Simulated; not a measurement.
# CrTe: which magnetic order is lowest

Does CrTe prefer parallel or opposed moments?

Main program and level: unnamed code; PBEsol with U = 3.5 eV on Cr d; plane-wave spin-polarised DFT, collinear, default PAW files, self-consistent single point.

**Measured values to reproduce.**

“Strong intrinsic room-temperature ferromagnetism in freestanding non-van der Waals ultrathin 2D crystals” (2021, pmc:8478980) reports for CrTe, NiAs-type hexagonal, by vibrating sample magnetometry (bulk CrTe grown from CrCl3 and Te, 2 K): moment (saturation moment per Cr, bulk) about 2.3 μB [saturation magnetization of bulk powder-grown sample converted to moment per Cr].

## Step 1: The structure

The structure is hexagonal, space group P6_3/mmc (No. 194). Conventional cell: a = 3.981 Å, b = 3.981 Å, c = 6.211 Å, α = 90.00°, β = 90.00°, γ = 120.00°. Nearest to Cr lie 6 Te at 2.77 Å and 2 Cr at 3.11 Å. Nearest to Te lie 6 Cr at 2.77 Å. Farther neighbours and most contacts between anions are not listed.

## Step 2: Run 1 (ferro ++)

The first start has every moment pointing the same way.

Input file input.yaml:

```yaml
crystal:
  lattice:
    - [3.981, 0.0, 0.0]
    - [-1.9905, 3.4476471325, 0.0]
    - [0.0, 0.0, 6.211]
  atoms:
    - { symbol: Cr, position: [0.0, 0.0, 0.0], spin: 3.0 }
    - { symbol: Cr, position: [0.0, 0.0, 0.5], spin: 3.0 }
    - { symbol: Te, position: [0.3333333333, 0.6666666667, 0.25] }
    - { symbol: Te, position: [0.6666666667, 0.3333333333, 0.75] }
magnetization:
  spin_polarized: true
kpoints:
  mp_grid: { grid: [8, 8, 4] }
hamiltonian:
  xc: pbesol
  hubbard: { sites: [{ species: Cr, l: d, u_eff: 3.5 }] }
scf:
  occupations: { method: fermi_dirac, width: 0.05 }
checkpoint:
  write: ground.run
  compress: false
  write_wavefunctions: false
  write_every: 100000
```

On the command line:

```
dft run input.yaml --threads 4 --pin off --max-ram 8192MiB --backend cpu --events-out ev --progress --plain --runs-dir out
```

Numbers of over 12 decimals in the logs are rounded to 6 here.

The log of the run:

```text
Cr: projections on atomic orbitals take those of the free atom [Ne] 3s2 3p6 3d5 4s1, of charge +0.00 (hamiltonian.pseudopotentials.projection_atoms); the dataset's partial waves leave at most 7.0e-7 of an orbital's norm unspanned inside its sphere
Te: projections on atomic orbitals take those of the free atom [Kr] 4d10 5s2 5p4, of charge +0.00 (hamiltonian.pseudopotentials.projection_atoms); the dataset's partial waves leave at most 7.8e-6 of an orbital's norm unspanned inside its sphere
Engine: dft, aarch64-unknown-linux-gnu
Pseudopotentials: kind: paw
Pseudopotential: Cr, paw, valence charge 14, recommended cutoff 420 eV (normal), Cr.paw
Pseudopotential: Te, paw, valence charge 16, recommended cutoff 420 eV (normal), Te.paw
Functional definition: PBEsol
  exchange = pbesol_x
  correlation = pbesol_c
Crystal: 4 atoms, lattice volume = 85.246 Å³
Basis set: ecut = 420 eV, 1701 PW (Γ)
Bands: 40, of which v1, the nominal top of the filled ones, is band 30 counted from 1 (29 counted from 0)
Symmetry: 24 space group operations
Space group: P63/mmc (ITA 194), of the structure as read, at distance tolerance 4.4e-5 Å
Magnetic group: BNS 194.263 (UNI 1493), of the structure as read, at distance tolerance 4.4e-5 Å
k-points: 30 of 256
Non-local potential: Cr, projectors of the file, l = 0: 3, l = 1: 2, l = 2: 3, l = 3: 1
Non-local potential: Te, projectors of the file, l = 0: 2, l = 1: 2, l = 2: 2, l = 3: 2
PAW form: soft (Blöchl's): semilocal exchange-correlation on the pseudo side does not see the compensation charge
PAW frozen core: Cr, regenerated for the run's functional, and the local potential with it (the file was generated under x = pbe(κ = 0.804, μ = 0.219515), c = pbe(β = 0.066725))
PAW frozen core: Te, regenerated for the run's functional, and the local potential with it (the file was generated under x = pbe(κ = 0.804, μ = 0.219515), c = pbe(β = 0.066725))
PAW one-centre angular grid: Cr, 590 points (default); XC on 64 Gauss nodes
PAW one-centre angular grid: Te, 590 points (default); XC on 64 Gauss nodes
Initial density: superposition of atomic densities (chi_scale 0.1, normalization cell)
Starting moments: Σ|m| = 6 μB on 2 of 4 sites
Initial wavefunctions: pseudopotential atomic-orbital guess
Functional: x = pbesol(κ = 0.804, μ = 0.123457), c = pbesol(β = 0.046)
SCF iter   1: F=—  HF=-20497.427735 eV  |F-HF|=—  |Δ(HF+E_count)|=         —  Δρ=4.85e-2 (↑3.21e-2 ↓4.85e-2)  dr2=4.59e0  dr2_m=4.35e-1  M=7.782 μB ∫|m|=7.996 μB  β_m=1.00  ethr=3.10e-3  ⟨swp⟩=6.5  Hψ=9295  notcnv=0
preconditioner: auto → Kerker (q_TF=auto, 2.573 Å⁻¹)  [metal: Δε(μ)=0.046 eV  Ē_g=8.290 eV  σ=0.050 eV  W_gap=0.22  n_scr=22 (ndim 8)  ℏωp=19.7 eV  f_vac=0.000  D(μ)=1.66/eV (n_scr^D=8)]
spin=Collinear: Kerker preconditioning applied to the charge; magnetization (m = ρ↑ − ρ↓) channel mixes plain (no charge-response kernel on spin).
SCF iter   2: F=—  HF=-20497.728317 eV  |F-HF|=—  |Δ(HF+E_count)|=   3.01e-1  Δρ=2.52e-2 (↑9.34e-3 ↓2.52e-2)  dr2=7.98e-1  dr2_m=1.46e-1  M=7.999 μB ∫|m|=8.607 μB  β_m=1.00  ethr=3.10e-3  ⟨swp⟩=2.5  Hψ=4426  notcnv=0  defer=99
SCF iter   3: F=—  HF=-20497.785783 eV  |F-HF|=—  |Δ(HF+E_count)|=   5.75e-2  Δρ=1.03e-2 (↑1.03e-2 ↓8.76e-3)  dr2=9.77e-2  dr2_m=3.80e-2  M=8.000 μB ∫|m|=8.843 μB  β_m=1.00  ethr=1.33e-3  ⟨swp⟩=2.0  Hψ=3202  notcnv=0  defer=101
SCF iter   4: F=—  HF=-20497.934809 eV  |F-HF|=—  |Δ(HF+E_count)|=   1.49e-1  Δρ=1.64e-3 (↑1.51e-3 ↓1.64e-3)  dr2=4.58e-3  dr2_m=8.67e-4  M=8.000 μB ∫|m|=8.919 μB  β_m=1.00  ethr=1.63e-4  ⟨swp⟩=2.1  Hψ=4567  notcnv=0  defer=102
SCF iter   5: F=—  HF=-20498.084736 eV  |F-HF|=—  |Δ(HF+E_count)|=   1.50e-1  Δρ=2.74e-3 (↑2.74e-3 ↓8.03e-4)  dr2=9.44e-3  dr2_m=1.64e-3  M=8.000 μB ∫|m|=8.973 μB  β_m=0.30  ethr=7.63e-6  ⟨swp⟩=2.2  Hψ=4331  notcnv=0  defer=102
Mixer restart at iter 5: flushing history
spin-set hold released at iteration 5 (site moments contracting): the magnetisation degrees of freedom join the quasi-Newton model from the next iteration; the mixer history was flushed
SCF iter   6: F=—  HF=-20498.164155 eV  |F-HF|=—  |Δ(HF+E_count)|=   7.94e-2  Δρ=2.84e-3 (↑2.84e-3 ↓6.88e-4)  dr2=9.21e-3  dr2_m=1.83e-3  M=8.000 μB ∫|m|=8.994 μB  β_m=0.65  ethr=7.63e-6  ⟨swp⟩=1.7  Hψ=2833  notcnv=0  defer=102
SCF iter   7: F=—  HF=-20498.242476 eV  |F-HF|=—  |Δ(HF+E_count)|=   7.83e-2  Δρ=1.42e-3 (↑1.42e-3 ↓6.37e-4)  dr2=2.07e-3  dr2_m=1.94e-4  M=8.000 μB ∫|m|=9.035 μB  β_m=0.56  ethr=7.63e-6  ⟨swp⟩=2.3  Hψ=4562  notcnv=0  defer=102
SCF iter   8: F=—  HF=-20498.242322 eV  |F-HF|=—  |Δ(HF+E_count)|=   1.54e-4  Δρ=3.38e-4 (↑2.70e-4 ↓3.38e-4)  dr2=3.10e-4  dr2_m=2.42e-5  M=8.000 μB ∫|m|=9.042 μB  β_m=0.78  ethr=3.45e-6  ⟨swp⟩=2.0  Hψ=4377  notcnv=0  defer=102
SCF iter   9: F=—  HF=-20498.242425 eV  |F-HF|=—  |Δ(HF+E_count)|=   1.04e-4  Δρ=1.49e-4 (↑1.49e-4 ↓1.21e-4)  dr2=7.15e-5  dr2_m=1.10e-6  M=8.000 μB ∫|m|=9.045 μB  β_m=0.89  ethr=5.16e-7  ⟨swp⟩=2.0  Hψ=2894  notcnv=0  defer=102
SCF iter  10: F=—  HF=-20498.242426 eV  |F-HF|=—  |Δ(HF+E_count)|=   2.47e-7  Δρ=4.07e-5 (↑4.07e-5 ↓3.22e-5)  dr2=6.32e-6  dr2_m=1.15e-7  M=8.000 μB ∫|m|=9.046 μB  β_m=0.94  ethr=1.19e-7  ⟨swp⟩=2.0  Hψ=3033  notcnv=0  defer=102
SCF iter  11: F=—  HF=-20498.242427 eV  |F-HF|=—  |Δ(HF+E_count)|=   1.76e-6  Δρ=2.63e-5 (↑2.63e-5 ↓1.73e-5)  dr2=2.16e-6  dr2_m=3.60e-8  M=8.000 μB ∫|m|=9.047 μB  β_m=0.97  ethr=1.05e-8  ⟨swp⟩=2.1  Hψ=2776  notcnv=0  defer=102
SCF iter  12: F=—  HF=-20498.242427 eV  |F-HF|=—  |Δ(HF+E_count)|=   1.46e-7  Δρ=1.23e-5 (↑1.23e-5 ↓2.46e-6)  dr2=1.17e-7  dr2_m=2.89e-8  M=8.000 μB ∫|m|=9.046 μB  β_m=0.99  ethr=3.59e-9  ⟨swp⟩=2.0  Hψ=2861  notcnv=0  defer=102
SCF iter  13: F=-20498.242427 eV  HF=-20498.242427 eV  |F-HF|=1.38e-9  |Δ(HF+E_count)|=   6.27e-9  Δρ=1.52e-6 (↑1.52e-6 ↓8.56e-7)  dr2=3.06e-9  dr2_m=4.76e-10  M=8.000 μB ∫|m|=9.046 μB  ethr=1.67e-10  ⟨swp⟩=2.0  Hψ=4444  notcnv=0
SCF 1 converged in 13 iterations: F = -20498.242427 eV  dr2 = 3.06e-9
  greatest PAW one-centre occupation: 1.000 electrons in one spin orbital (limit 2), on the Cr atom at site 1 (counted from 0), in its partial waves of l = 0
SCF converged after 13 iterations
Magnetization: 8.0001 μB (34.0000 up, 26.0000 down)
Absolute magnetization: 9.0560 μB (∫|ρ↑−ρ↓|, with the PAW one-centre terms)
Spin contamination: 0.4463 ħ² per cell (⟨S²⟩ above its minimum at these occupations)
Per-site moments (μB) at R_I (Å): [(3.859614, 1.144182), (3.859614, 1.144182), (-0.209058, 1.144182), (-0.209058, 1.144182)]
Free energy (F): -20498.242427 eV
Harris-Foulkes:  -20498.242427 eV  (|F-HF|=1.38e-9)
Internal energy: -20498.232817 eV  (E = F + TS)
E sigma→0 (E₀):  -20498.237622 eV
Entropy (-TS):   -0.009610 eV (-2.403 meV/atom)
Fermi energy:    13.005247 eV
--- Per-component energies (eV) ---
  E_band       = -860.108292
  E_kinetic    = 1055.425029
  E_local      = -5289.257542  (includes V_loc(G=0)·N_el)
  E_nonlocal   = -437.289974
  E_hartree    = 2822.806040
  E_xc         = -523.488033
  E_vxc        = -562.829301  (∫ρ·V_xc dr)
  E_hubbard    = 2.337933  (on-site DFT+U / exact-exchange correction)
  E_vhub       = -12.753254  (the Hubbard potential's part of the band-sum identity)
  E_paw        = -11518.254548  (= ΣΔE_a)
  E_vpaw       = -1259.019913  (= ΣTr[D̂ρ^β])
  E_aug_tail   = 0.000331  (compensation charges beyond the density's cutoff)
  E_ewald      = -6611.581683
  E_core_change = 1.069629  (= ΣΔE_core)
  E_smearing   = -0.009610  (= −TS)
  E_closure    = 0.000000  (closes the sum)
  Σ components = -20498.242427   (vs F -20498.242427, Δ=0.00e0)
Occupation matrices written to <dir>
```

Run time: 3.8 s. Hardware: 4 threads of Arm Neoverse V2, shared host; peak memory 0.53 GiB; 12 s of CPU time.

Site moment by atom:

```tsv
atom	site moment (μB)
Cr1	3.86
Cr2	3.86
Te3	-0.21
Te4	-0.21
```

The run ends ferromagnetic, with moments up to 3.86 μB.

## Step 3: Run 2 (antiferro q=(0,1/2,0) +−−+)

Wavevectors q are in fractions of the reciprocal vectors of the first cell as typed.

Opposed moments come next; the k mesh has the same density, so that energies compare.

The shells start from the occupation matrices of the lowest run so far, in the hope that the orders share one orbital state.

The cell is doubled to 8 atoms to hold this order.

Input file input.yaml:

```yaml
crystal:
  lattice:
    - [3.981, 0.0, 0.0]
    - [-3.981, 6.895294265, 0.0]
    - [0.0, 0.0, 6.211]
  atoms:
    - { symbol: Cr, position: [0.0, 0.0, 0.0], spin: 3.0 }
    - { symbol: Cr, position: [0.0, 0.5, 0.0], spin: -3.0 }
    - { symbol: Cr, position: [0.0, 0.0, 0.5], spin: -3.0 }
    - { symbol: Cr, position: [0.0, 0.5, 0.5], spin: 3.0 }
    - { symbol: Te, position: [0.3333333333, 0.3333333334, 0.25] }
    - { symbol: Te, position: [0.3333333333, 0.8333333333, 0.25] }
    - { symbol: Te, position: [0.6666666667, 0.1666666666, 0.75] }
    - { symbol: Te, position: [0.6666666667, 0.6666666666, 0.75] }
magnetization:
  spin_polarized: true
kpoints:
  mp_grid: { grid: [8, 4, 4] }
hamiltonian:
  xc: pbesol
  hubbard:
    occupation_matrices:
      a0_more:
        matrix:
          - [0.9763, 0.0, 0.0, 0.0, 0.0]
          - [0.0, 0.8839, 0.0, 0.0, -0.0695]
          - [0.0, 0.0, 0.8839, -0.0695, 0.0]
          - [0.0, 0.0, -0.0695, 0.9322, 0.0]
          - [0.0, -0.0695, 0.0, 0.0, 0.9322]
      a0_less:
        matrix:
          - [0.0425, 0.0, 0.0, 0.0, 0.0]
          - [0.0, 0.0981, 0.0, 0.0, 0.0469]
          - [0.0, 0.0, 0.0981, 0.0469, 0.0]
          - [0.0, 0.0, 0.0469, 0.0663, 0.0]
          - [0.0, 0.0469, 0.0, 0.0, 0.0663]
      a1_more:
        matrix:
          - [0.9763, 0.0, 0.0, 0.0, 0.0]
          - [0.0, 0.8839, 0.0, 0.0, 0.0695]
          - [0.0, 0.0, 0.8839, 0.0695, 0.0]
          - [0.0, 0.0, 0.0695, 0.9322, 0.0]
          - [0.0, 0.0695, 0.0, 0.0, 0.9322]
      a1_less:
        matrix:
          - [0.0425, 0.0, 0.0, 0.0, 0.0]
          - [0.0, 0.0981, 0.0, 0.0, -0.0469]
          - [0.0, 0.0, 0.0981, -0.0469, 0.0]
          - [0.0, 0.0, -0.0469, 0.0663, 0.0]
          - [0.0, -0.0469, 0.0, 0.0, 0.0663]
    sites:
      - { site: 0, l: d, u_eff: 3.5, starting_ns: [{ spin: up, occupation_matrix: a0_more }, { spin: down, occupation_matrix: a0_less }] }
      - { site: 1, l: d, u_eff: 3.5, starting_ns: [{ spin: up, occupation_matrix: a0_less }, { spin: down, occupation_matrix: a0_more }] }
      - { site: 2, l: d, u_eff: 3.5, starting_ns: [{ spin: up, occupation_matrix: a1_less }, { spin: down, occupation_matrix: a1_more }] }
      - { site: 3, l: d, u_eff: 3.5, starting_ns: [{ spin: up, occupation_matrix: a1_more }, { spin: down, occupation_matrix: a1_less }] }
scf:
  occupations: { method: fermi_dirac, width: 0.05 }
  lower_state_search: "off"
checkpoint:
  write: ground.run
  compress: false
  write_wavefunctions: false
  write_every: 100000
```

The log of the run:

```text
[...]
Crystal: 8 atoms, lattice volume = 170.493 Å³
Basis set: ecut = 420 eV, 3351 PW (Γ)
Bands: 80, of which v1, the nominal top of the filled ones, is band 60 counted from 1 (59 counted from 0)
Symmetry: 8 space group operations
[...]
k-points: 39 of 128
[...]
Starting moments: Σ|m| = 12 μB on 4 of 8 sites
Starting magnetic order: antiferromagnet; a translation exchanges its spin sublattices: spin-degenerate at every k-point
[...]
SCF iter   1: F=—  HF=-40995.629043 eV  |F-HF|=—  |Δ(HF+E_count)|=         —  Δρ=4.15e-2 (↑4.15e-2 ↓4.15e-2)  dr2=9.41e0  dr2_m=8.92e-1  M=0.000 μB ∫|m|=15.576 μB  β_m=1.00  ethr=3.10e-3  ⟨swp⟩=5.8  Hψ=11421  notcnv=0  defer=64
[...]
SCF iter  13: F=-40995.931305 eV  HF=-40995.931305 eV  |F-HF|=9.17e-10  |Δ(HF+E_count)|=   6.22e-9  Δρ=6.12e-7 (↑6.12e-7 ↓6.12e-7)  dr2=3.58e-9  dr2_m=6.59e-11  M=0.000 μB ∫|m|=17.405 μB  ethr=7.98e-11  ⟨swp⟩=1.0  Hψ=8132  notcnv=0
SCF 1 converged in 13 iterations: F = -40995.931305 eV  dr2 = 3.58e-9
[...]
SCF converged after 13 iterations
an eigenvalue changed by more than its tolerance at an iteration that met the thresholds in force, so the SCF went on 1 time: the last check found none over its tolerance
Magnetization: 0.0000 μB (60.0000 up, 60.0000 down)
Absolute magnetization: 17.4313 μB (∫|ρ↑−ρ↓|, with the PAW one-centre terms)
[...]
Per-site moments (μB) at R_I (Å): [(3.810226, 1.144182), (-3.810226, 1.144182), (-3.810226, 1.144182), (3.810226, 1.144182), (1.0796504810332267e-17, 1.144182), (-1.3395703752022674e-16, 1.144182), (-1.5595680464473403e-16, 1.144182), (3.0879613861890506e-17, 1.144182)]
Free energy (F): -40995.931305 eV
[...]
Internal energy: -40995.898097 eV  (E = F + TS)
E sigma→0 (E₀):  -40995.914701 eV
Entropy (-TS):   -0.033208 eV (-4.151 meV/atom)
Fermi energy:    12.913475 eV
[...]
--- Specified on-site occupations, and those of the state reported ---
  electrons in the specified blocks: 19.9192 specified, 19.9159 found
  site 1 (l=d) ↓: largest change of an orbital's occupation 0.0298; electrons 4.6085 specified, 4.5783 found; spectral distance 0.0303
[...]
site 3 (l=d) ↑: largest change of an orbital's occupation 0.0298; electrons 4.6085 specified, 4.5783 found; spectral distance 0.0303
[...]
Occupation matrices written to <dir>
```

Wall time 11 s (4 threads); peak memory 1.3 GiB; 43 s of CPU time.

Site moment by atom:

```tsv
atom	site moment (μB)
Cr1	3.81
Cr2	-3.81
Cr3	-3.81
Cr4	3.81
Te5	0.00
Te6	0.00
Te7	0.00
Te8	0.00
```

The run ends antiferromagnetic, with moments up to 3.81 μB, 69.2 meV an atom above the first run in free energy.

## Step 4: Start 3: antiferro +−

The density is converged from the given moments; the state reached depends on that start.

To compare like with like, the orbital state of the lowest run so far is carried over.

Input file input.yaml:

```yaml
crystal:
  lattice:
    - [3.981, 0.0, 0.0]
    - [-1.9905, 3.4476471325, 0.0]
    - [0.0, 0.0, 6.211]
  atoms:
    - { symbol: Cr, position: [0.0, 0.0, 0.0], spin: 3.0 }
    - { symbol: Cr, position: [0.0, 0.0, 0.5], spin: -3.0 }
    - { symbol: Te, position: [0.3333333333, 0.6666666667, 0.25] }
    - { symbol: Te, position: [0.6666666667, 0.3333333333, 0.75] }
magnetization:
  spin_polarized: true
kpoints:
  mp_grid: { grid: [8, 8, 4] }
hamiltonian:
  xc: pbesol
  hubbard:
    occupation_matrices:
      a0_more:
        matrix:
          - [0.9763, 0.0, 0.0, 0.0, 0.0]
          - [0.0, 0.8839, 0.0, 0.0, -0.0695]
          - [0.0, 0.0, 0.8839, -0.0695, 0.0]
          - [0.0, 0.0, -0.0695, 0.9322, 0.0]
          - [0.0, -0.0695, 0.0, 0.0, 0.9322]
      a0_less:
        matrix:
          - [0.0425, 0.0, 0.0, 0.0, 0.0]
          - [0.0, 0.0981, 0.0, 0.0, 0.0469]
          - [0.0, 0.0, 0.0981, 0.0469, 0.0]
          - [0.0, 0.0, 0.0469, 0.0663, 0.0]
          - [0.0, 0.0469, 0.0, 0.0, 0.0663]
      a1_more:
        matrix:
          - [0.9763, 0.0, 0.0, 0.0, 0.0]
          - [0.0, 0.8839, 0.0, 0.0, 0.0695]
          - [0.0, 0.0, 0.8839, 0.0695, 0.0]
          - [0.0, 0.0, 0.0695, 0.9322, 0.0]
          - [0.0, 0.0695, 0.0, 0.0, 0.9322]
      a1_less:
        matrix:
          - [0.0425, 0.0, 0.0, 0.0, 0.0]
          - [0.0, 0.0981, 0.0, 0.0, -0.0469]
          - [0.0, 0.0, 0.0981, -0.0469, 0.0]
          - [0.0, 0.0, -0.0469, 0.0663, 0.0]
          - [0.0, -0.0469, 0.0, 0.0, 0.0663]
    sites:
      - { site: 0, l: d, u_eff: 3.5, starting_ns: [{ spin: up, occupation_matrix: a0_more }, { spin: down, occupation_matrix: a0_less }] }
      - { site: 1, l: d, u_eff: 3.5, starting_ns: [{ spin: up, occupation_matrix: a1_less }, { spin: down, occupation_matrix: a1_more }] }
scf:
  occupations: { method: fermi_dirac, width: 0.05 }
  lower_state_search: "off"
checkpoint:
  write: ground.run
  compress: false
  write_wavefunctions: false
  write_every: 100000
```

The log of the run:

```text
[...]
Crystal: 4 atoms, lattice volume = 85.246 Å³
Basis set: ecut = 420 eV, 1701 PW (Γ)
Bands: 40, of which v1, the nominal top of the filled ones, is band 30 counted from 1 (29 counted from 0)
Symmetry: 12 space group operations
[...]
k-points: 35 of 256
[...]
Starting moments: Σ|m| = 6 μB on 2 of 4 sites
[...]
Free energy (F): -20497.677760 eV
[...]
Internal energy: -20497.642055 eV  (E = F + TS)
E sigma→0 (E₀):  -20497.659908 eV
Entropy (-TS):   -0.035705 eV (-8.926 meV/atom)
Fermi energy:    12.852621 eV
[...]
--- Specified on-site occupations, and those of the state reported ---
  electrons in the specified blocks: 9.9596 specified, 9.9569 found
[...]
Occupation matrices written to <dir>
[key lines of the parts left out:]
SCF converged after 13 iterations
Magnetization: 0.0000 μB (30.0000 up, 30.0000 down)
```

It took 4.2 s on 4 threads; peak memory 0.55 GiB; 14 s of CPU time.

Site moment by atom:

```tsv
atom	site moment (μB)
Cr1	3.81
Cr2	-3.81
Te3	0.00
Te4	0.00
```

The run ends antiferromagnetic, with moments up to 3.81 μB, 141 meV an atom above the first run in free energy.

## Step 5: Run 4 (antiferro q=(0,1/2,1/2) +−+−)

The density is converged from the given moments; the state reached depends on that start.

To compare like with like, the orbital state of the lowest run so far is carried over.

The cell is doubled to 8 atoms to hold this order.

Changes to input.yaml since step 4:

```diff
@@ -3,9 +3,13 @@
     - [3.981, 0.0, 0.0]
-    - [-1.9905, 3.4476471325, 0.0]
-    - [0.0, 0.0, 6.211]
+    - [-3.981, 6.895294265, 0.0]
+    - [-1.9905, 3.4476471325, 6.211]
   atoms:
     - { symbol: Cr, position: [0.0, 0.0, 0.0], spin: 3.0 }
-    - { symbol: Cr, position: [0.0, 0.0, 0.5], spin: -3.0 }
-    - { symbol: Te, position: [0.3333333333, 0.6666666667, 0.25] }
-    - { symbol: Te, position: [0.6666666667, 0.3333333333, 0.75] }
+    - { symbol: Cr, position: [0.0, 0.5, 0.0], spin: -3.0 }
+    - { symbol: Cr, position: [0.0, 0.75, 0.5], spin: 3.0 }
+    - { symbol: Cr, position: [0.0, 0.25, 0.5], spin: -3.0 }
+    - { symbol: Te, position: [0.3333333333, 0.2083333333, 0.25] }
+    - { symbol: Te, position: [0.3333333333, 0.7083333333, 0.25] }
+    - { symbol: Te, position: [0.6666666667, 0.7916666666, 0.75] }
+    - { symbol: Te, position: [0.6666666667, 0.2916666666, 0.75] }
 magnetization:
@@ -13,3 +17,3 @@
 kpoints:
-  mp_grid: { grid: [8, 8, 4] }
+  mp_grid: { grid: [8, 4, 8] }
 hamiltonian:
@@ -48,3 +52,5 @@
       - { site: 0, l: d, u_eff: 3.5, starting_ns: [{ spin: up, occupation_matrix: a0_more }, { spin: down, occupation_matrix: a0_less }] }
-      - { site: 1, l: d, u_eff: 3.5, starting_ns: [{ spin: up, occupation_matrix: a1_less }, { spin: down, occupation_matrix: a1_more }] }
+      - { site: 1, l: d, u_eff: 3.5, starting_ns: [{ spin: up, occupation_matrix: a0_less }, { spin: down, occupation_matrix: a0_more }] }
+      - { site: 2, l: d, u_eff: 3.5, starting_ns: [{ spin: up, occupation_matrix: a1_more }, { spin: down, occupation_matrix: a1_less }] }
+      - { site: 3, l: d, u_eff: 3.5, starting_ns: [{ spin: up, occupation_matrix: a1_less }, { spin: down, occupation_matrix: a1_more }] }
 scf:
```

The log of the run:

```text
[...]
Crystal: 8 atoms, lattice volume = 170.493 Å³
Basis set: ecut = 420 eV, 3373 PW (Γ)
Bands: 80, of which v1, the nominal top of the filled ones, is band 60 counted from 1 (59 counted from 0)
Symmetry: 4 space group operations
[...]
k-points: 55 of 256 (time reversal used)
[...]
Starting moments: Σ|m| = 12 μB on 4 of 8 sites
[...]
Free energy (F): -40995.890512 eV
[...]
Internal energy: -40995.864875 eV  (E = F + TS)
E sigma→0 (E₀):  -40995.877693 eV
Entropy (-TS):   -0.025638 eV (-3.205 meV/atom)
Fermi energy:    12.898608 eV
[...]
--- Specified on-site occupations, and those of the state reported ---
  electrons in the specified blocks: 19.9192 specified, 19.9271 found
[...]
Occupation matrices written to <dir>
[key lines of the parts left out:]
SCF converged after 13 iterations
Magnetization: 0.0000 μB (60.0000 up, 60.0000 down)
```

Run time: 20 s. Hardware: 4 threads; peak memory 1.3 GiB.

The run ends antiferromagnetic, with moments up to 3.80 μB, 74.3 meV an atom above the first run in free energy.

(Part 1 of 2 ends here.)

[Logs and program files are shortened in this print: banners, set-up blocks, solver, clock and traceback lines can be left out without a mark of their own.]

[Logs are printed without paths, hosts, clocks, repeated set-up lines and the standing remarks that a program may print on its own settings, such as how far it seeks lower states.]

[Hosts, paths, dates, database ids (printed as entryN), source tags and the programs' standing remarks are cut or masked in the printed files.]

[Where a cell is said to come from a database of computed structures, the database is the Materials Project.]
